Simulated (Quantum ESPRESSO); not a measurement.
# The (110) face of bcc Rb (4-atom slab): surface electronic structure, part 2 of 9

Aim: the bands that angle-resolved photoemission would see on the (110) face of bcc Rb (4-atom slab), and the vacuum level.

Quantum ESPRESSO 7.5; DFT, PBEsol, plane waves, ultrasoft GBRV pseudopotentials, scalar-relativistic (the session's first sound run).

So far. Step 2 (The crystal that the slab is cut from: self-consistent …): The run ends at a pressure of -0.05 GPa.

The database entry behind the starting cell lists a temperature near 78 K, so it need not match the best structure at ambient conditions.

## Step 3: The crystal that the slab is cut from: levels for the DOS

The levels for the density of states are solved on the fixed potential, without another SCF cycle.

The input, nscf.in:

```
&control
  calculation = 'nscf'
  prefix = 'pes'
  outdir = './tmp'
  pseudo_dir = './pp'
  verbosity = 'high'
/
&system
  ibrav = 0
  nat = 1
  ntyp = 1
  ecutwfc = 40.0
  ecutrho = 200.0
  occupations = 'smearing'
  nbnd = 17
  smearing = 'fd'
  degauss = 0.00367
/
&electrons
  conv_thr = 1e-09
  mixing_beta = 0.5
  electron_maxstep = 120
  diago_full_acc = .true.
/
ATOMIC_SPECIES
Rb 85.4678 rb_pbesol_v1.uspp.F.UPF
CELL_PARAMETERS angstrom
 -2.802500000 2.802500000 2.802500000
 2.802500000 -2.802500000 2.802500000
 2.802500000 2.802500000 -2.802500000
ATOMIC_POSITIONS crystal
Rb 0.000000000 0.000000000 0.000000000
K_POINTS automatic
12 12 12 0 0 0
```

The run is started by

```sh
$ OMP_NUM_THREADS=1 mpirun -n 8 pw.x -nk 8 -in nscf.in > nscf.out
```

Log:

```text
[banner, memory and clock lines left out]
Program PWSCF v.7.5 starts

          URL

     Atomic positions and unit cell read from directory:
     ./tmp/pes.save/

     Message from routine setup:
     using ibrav=0 with symmetry is DISCOURAGED, use correct ibrav instead

     G-vector sticks info

     bravais-lattice index     =            0
     lattice parameter (alat)  =       9.1729  a.u.
     unit-cell volume          =     594.1464 (a.u.)^3
     number of atoms/cell      =            1
     number of atomic types    =            1
     number of electrons       =         9.00
     number of Kohn-Sham states=           17
     kinetic-energy cutoff     =      40.0000  Ry
     charge density cutoff     =     200.0000  Ry
     Exchange-correlation= SLA  PW   PSX  PSC
                           (   1   4  10   8   0   0   0)

     celldm(1)=   9.172867  celldm(2)=   0.000000  celldm(3)=   0.000000
     celldm(4)=   0.000000  celldm(5)=   0.000000  celldm(6)=   0.000000

     crystal axes: (cart. coord. in units of alat)
               a(1) = (  -0.577350   0.577350   0.577350 )
               a(2) = (   0.577350  -0.577350   0.577350 )
               a(3) = (   0.577350   0.577350  -0.577350 )

     reciprocal axes: (cart. coord. in units 2 pi/alat)
               b(1) = ( -0.000000  0.866025  0.866025 )
               b(2) = (  0.866025 -0.000000  0.866025 )
               b(3) = (  0.866025  0.866025  0.000000 )

     PseudoPot. # 1 for Rb read from file:
     ./pp/rb_pbesol_v1.uspp.F.UPF
     Pseudo is Ultrasoft + core correction, Zval =  9.0
     Generated by new atomic code, or converted to UPF format
     Using radial grid of  881 points,  6 beta functions with:
                l(1) =   0
                l(2) =   0
                l(3) =   1
                l(4) =   1
                l(5) =   2
                l(6) =   2
     Q(r) pseudized with  8 coefficients,  rinner =    1.900   1.900   1.900
                                                       1.900   1.900

     atomic species   valence    mass     pseudopotential
     Rb                9.00    85.46780     Rb( 1.00)

     48 Sym. Ops., with inversion, found

                                    s                        frac. trans.

      isym =  1     identity

 cryst.   s( 1) = (     1          0          0      )
                  (     0          1          0      )
                  (     0          0          1      )

 cart.    s( 1) = (  1.0000000  0.0000000  0.0000000 )
                  (  0.0000000  1.0000000 -0.0000000 )
                  ( -0.0000000 -0.0000000  1.0000000 )

      isym =  2     180 deg rotation - cart. axis [0,0,1]

 cryst.   s( 2) = (     0          1          0      )
                  (     1          0          0      )
                  (    -1         -1         -1      )

 cart.    s( 2) = ( -1.0000000 -0.0000000  0.0000000 )
                  ( -0.0000000 -1.0000000 -0.0000000 )
                  (  0.0000000  0.0000000  1.0000000 )

      isym =  3     180 deg rotation - cart. axis [0,1,0]

 cryst.   s( 3) = (     0          0          1      )
                  (    -1         -1         -1      )
                  (     1          0          0      )

 cart.    s( 3) = ( -1.0000000  0.0000000 -0.0000000 )
                  ( -0.0000000  1.0000000  0.0000000 )
                  (  0.0000000 -0.0000000 -1.0000000 )

      isym =  4     180 deg rotation - cart. axis [1,0,0]

 cryst.   s( 4) = (    -1         -1         -1      )
                  (     0          0          1      )
                  (     0          1          0      )

 cart.    s( 4) = (  1.0000000 -0.0000000 -0.0000000 )
                  (  0.0000000 -1.0000000  0.0000000 )
                  ( -0.0000000  0.0000000 -1.0000000 )

      isym =  5     180 deg rotation - cart. axis [1,1,0]

 cryst.   s( 5) = (    -1          0          0      )
[...]
cart.    s( 5) = (  0.0000000  1.0000000 -0.0000000 )
[...]
isym =  6     180 deg rotation - cart. axis [1,-1,0]

 cryst.   s( 6) = (     0         -1          0      )
[...]
cart.    s( 6) = ( -0.0000000 -1.0000000 -0.0000000 )
[...]
isym =  7      90 deg rotation - cart. axis [0,0,-1]

 cryst.   s( 7) = (     1          1          1      )
[...]
cart.    s( 7) = ( -0.0000000  1.0000000  0.0000000 )
[...]
isym =  8      90 deg rotation - cart. axis [0,0,1]

 cryst.   s( 8) = (     0          0         -1      )
[...]
cart.    s( 8) = (  0.0000000 -1.0000000  0.0000000 )
[...]
isym =  9     180 deg rotation - cart. axis [1,0,1]

 cryst.   s( 9) = (    -1          0          0      )
[...]
cart.    s( 9) = (  0.0000000 -0.0000000  1.0000000 )
[...]
isym = 10     180 deg rotation - cart. axis [-1,0,1]

 cryst.   s(10) = (     0          0         -1      )
[...]
cart.    s(10) = (  0.0000000 -0.0000000 -1.0000000 )
[...]
isym = 11      90 deg rotation - cart. axis [0,1,0]

 cryst.   s(11) = (     1          1          1      )
[...]
cart.    s(11) = ( -0.0000000  0.0000000  1.0000000 )
[...]
isym = 12      90 deg rotation - cart. axis [0,-1,0]

 cryst.   s(12) = (     0         -1          0      )
[...]
cart.    s(12) = (  0.0000000  0.0000000 -1.0000000 )
[...]
isym = 13     180 deg rotation - cart. axis [0,1,1]

 cryst.   s(13) = (     1          1          1      )
[...]
cart.    s(13) = ( -1.0000000  0.0000000  0.0000000 )
[...]
isym = 14     180 deg rotation - cart. axis [0,1,-1]

 cryst.   s(14) = (    -1          0          0      )
[...]
cart.    s(14) = ( -1.0000000  0.0000000 -0.0000000 )
[...]
isym = 15      90 deg rotation - cart. axis [-1,0,0]

 cryst.   s(15) = (     0         -1          0      )
[...]
cart.    s(15) = (  1.0000000 -0.0000000  0.0000000 )
[...]
isym = 16      90 deg rotation - cart. axis [1,0,0]

 cryst.   s(16) = (     0          0         -1      )
[...]
cart.    s(16) = (  1.0000000  0.0000000 -0.0000000 )
[...]
isym = 17     120 deg rotation - cart. axis [-1,-1,-1]

 cryst.   s(17) = (     0          0          1      )
[...]
cart.    s(17) = ( -0.0000000  1.0000000  0.0000000 )
[...]
-26.7758 -10.8251 -10.8200 -10.8176   0.1305   5.6503   5.6586   5.8569
     6.5616   6.7131   8.9959   9.0791   9.2986  11.0027  11.0930  11.5222
    13.0169

     occupation numbers
     1.0000   1.0000   1.0000   1.0000   1.0000   0.0000   0.0000   0.0000
     0.0000   0.0000   0.0000   0.0000   0.0000   0.0000   0.0000   0.0000
     0.0000

          k = 0.1443 0.1443 0.0000 (  2525 PWs)   bands (ev):

   -26.7749 -10.8453 -10.8267 -10.8176   0.3789   5.1800   5.3878   6.0895
     6.4753   6.6582   9.2885   9.6934   9.8169  10.4049  10.4391  11.2031
    13.2337

     occupation numbers
     1.0000   1.0000   1.0000   1.0000   1.0000   0.0000   0.0000   0.0000
     0.0000   0.0000   0.0000   0.0000   0.0000   0.0000   0.0000   0.0000
     0.0000

          k = 0.2165 0.2165 0.0000 (  2533 PWs)   bands (ev):

   -26.7737 -10.8725 -10.8357 -10.8176   0.7743   4.5484   5.0974   6.4687
     6.5629   6.6598   8.9792   9.0336  10.5409  10.6051  10.6567  11.3049
    13.1203

     occupation numbers
     1.0000   1.0000   1.0000   1.0000   1.0000   0.0000   0.0000   0.0000
     0.0000   0.0000   0.0000   0.0000   0.0000   0.0000   0.0000   0.0000
     0.0000

          k = 0.2887 0.2887 0.0000 (  2547 PWs)   bands (ev):

[...]
12.5883

     occupation numbers
[...]
0.0000

          k = 0.3608 0.3608 0.0000 (  2535 PWs)   bands (ev):

[...]
12.6509

     occupation numbers
[...]
0.0000

          k =-0.4330-0.4330 0.0000 (  2556 PWs)   bands (ev):

[...]
13.2549

     occupation numbers
[...]
0.0000

          k = 0.1443 0.0722 0.0722 (  2541 PWs)   bands (ev):

[...]
13.3995

     occupation numbers
[...]
0.0000

          k = 0.2165 0.1443 0.0722 (  2543 PWs)   bands (ev):

[...]
occupation numbers
[...]
k = 0.2887 0.2165 0.0722 (  2532 PWs)   bands (ev):

[...]
occupation numbers
[...]
k = 0.3608 0.2887 0.0722 (  2535 PWs)   bands (ev):

[...]
occupation numbers
[...]
k = 0.4330 0.3608 0.0722 (  2546 PWs)   bands (ev):

[...]
occupation numbers
[...]
k = 0.2887 0.1443 0.1443 (  2535 PWs)   bands (ev):

[...]
occupation numbers
[...]
k = 0.3608 0.2165 0.1443 (  2544 PWs)   bands (ev):

[...]
occupation numbers
[...]
k = 0.4330 0.2887 0.1443 (  2534 PWs)   bands (ev):

[...]
occupation numbers
[...]
k = 0.5052 0.3608 0.1443 (  2541 PWs)   bands (ev):

[...]
occupation numbers
[...]
k = 0.4330 0.2165 0.2165 (  2544 PWs)   bands (ev):

[...]
k =-0.0000-0.0000 0.1443 (  2543 PWs)   bands (ev):

[...]
k = 0.0000-0.0722 0.2165 (  2542 PWs)   bands (ev):

[...]
k = 0.0000-0.1443 0.2887 (  2537 PWs)   bands (ev):

[...]
k = 0.0722-0.0722 0.2887 (  2539 PWs)   bands (ev):

[...]
k =-0.0000-0.2165 0.3608 (  2542 PWs)   bands (ev):

[...]
k = 0.0722-0.1443 0.3608 (  2545 PWs)   bands (ev):

[...]
k = 0.0000-0.2887 0.4330 (  2543 PWs)   bands (ev):

[...]
k = 0.0722-0.2165 0.4330 (  2540 PWs)   bands (ev):

[...]
k = 0.1443-0.1443 0.4330 (  2554 PWs)   bands (ev):

[...]
k =-0.8660-0.3608-0.3608 (  2548 PWs)   bands (ev):

[...]
k =-0.7939-0.2887-0.3608 (  2542 PWs)   bands (ev):

[...]
k =-0.7217-0.2165-0.3608 (  2537 PWs)   bands (ev):

[...]
k =-0.7217-0.2887-0.2887 (  2540 PWs)   bands (ev):

[...]
k =-0.6495-0.2165-0.2887 (  2533 PWs)   bands (ev):

[...]
k = 0.2887 0.2887 0.2887 (  2520 PWs)   bands (ev):

[...]
k = 0.3608 0.3608 0.2887 (  2524 PWs)   bands (ev):

[...]
k = 0.4330 0.4330 0.2887 (  2538 PWs)   bands (ev):

[...]
k = 0.0000 0.0000 0.2887 (  2555 PWs)   bands (ev):

[...]
k = 0.4330 0.3608 0.3608 (  2523 PWs)   bands (ev):

[...]
k = 0.0000-0.0722 0.3608 (  2535 PWs)   bands (ev):

[...]
k =-0.0000-0.1443 0.4330 (  2539 PWs)   bands (ev):

[...]
k = 0.0722-0.0722 0.4330 (  2538 PWs)   bands (ev):

[...]
k = 0.0000-0.2165 0.5052 (  2539 PWs)   bands (ev):

[...]
k = 0.0722-0.1443 0.5052 (  2538 PWs)   bands (ev):

[...]
k =-0.8660-0.2887-0.2887 (  2538 PWs)   bands (ev):

[...]
k =-0.7939-0.2165-0.2887 (  2541 PWs)   bands (ev):

[...]
k =-0.7217-0.1443-0.2887 (  2542 PWs)   bands (ev):

[...]
k =-0.7217-0.2165-0.2165 (  2538 PWs)   bands (ev):

[...]
k = 0.4330 0.4330 0.4330 (  2520 PWs)   bands (ev):

[...]
k = 0.0000 0.0000 0.4330 (  2539 PWs)   bands (ev):

[...]
k =-0.0000-0.0722 0.5052 (  2532 PWs)   bands (ev):

[...]
k = 0.0000-0.1443 0.5774 (  2542 PWs)   bands (ev):

[...]
k = 0.0722-0.0722 0.5774 (  2544 PWs)   bands (ev):

[...]
k =-0.8660-0.2165-0.2165 (  2544 PWs)   bands (ev):

[...]
k =-0.7939-0.1443-0.2165 (  2545 PWs)   bands (ev):

[...]
k =-0.7217-0.1443-0.1443 (  2553 PWs)   bands (ev):

[...]
occupation numbers
[...]
k =-0.0000-0.0000 0.5774 (  2550 PWs)   bands (ev):

[...]
occupation numbers
[...]
k = 0.0000-0.0722 0.6495 (  2546 PWs)   bands (ev):

[...]
occupation numbers
[...]
k =-0.8660-0.1443-0.1443 (  2536 PWs)   bands (ev):

[...]
occupation numbers
[...]
k =-0.7939-0.0722-0.1443 (  2540 PWs)   bands (ev):

[...]
13.6584

     occupation numbers
[...]
0.0000

          k = 0.0000 0.0000 0.7217 (  2522 PWs)   bands (ev):

[...]
14.6166

     occupation numbers
[...]
0.0000

          k =-0.8660-0.0722-0.0722 (  2518 PWs)   bands (ev):

   -26.7675 -10.8969 -10.8921 -10.8898   3.2593   3.3247   5.0608   5.3361
     5.5261   7.3972   8.1323   8.1783   8.3294  12.1356  12.2144  12.7361
    14.4757

     occupation numbers
     1.0000   1.0000   1.0000   1.0000   0.0000   0.0000   0.0000   0.0000
     0.0000   0.0000   0.0000   0.0000   0.0000   0.0000   0.0000   0.0000
     0.0000

          k =-0.8660-0.8660-0.8660 (  2550 PWs)   bands (ev):

   -26.7673 -10.8949 -10.8949 -10.8949   3.3095   3.3095   5.3874   5.3874
     5.3874   7.0432   8.1541   8.1541   8.1541  12.3297  12.3297  12.5434
    15.1212

     occupation numbers
     1.0000   1.0000   1.0000   1.0000   0.0000   0.0000   0.0000   0.0000
     0.0000   0.0000   0.0000   0.0000   0.0000   0.0000   0.0000   0.0000
     0.0000

     the Fermi energy is     2.0568 ev
     (compare with:     2.0657 eV, computed in scf)

     XML data file, pseudopotentials, collected wavefunctions

                                        0.00s GPU  (     349 calls)
```

It took 9.9 s on 8 MPI ranks of Arm Neoverse N1, shared host.

Numbers from this step:

```
Fermi energy : 2.057 eV
```

(Continued in part 3 of 9.)

[Logs are printed without paths, hosts, clocks, repeated set-up lines and the standing remarks that a program may print on its own settings, such as how far it seeks lower states.]

[Hosts, paths, dates, database ids (printed as entryN), source tags and the programs' standing remarks are cut or masked in the printed files.]

[Maps of the electrostatic potential energy from the unnamed code leave out the sawtooth potential of an applied field or a dipole correction, so their vacuum need not be flat; work functions include it.]
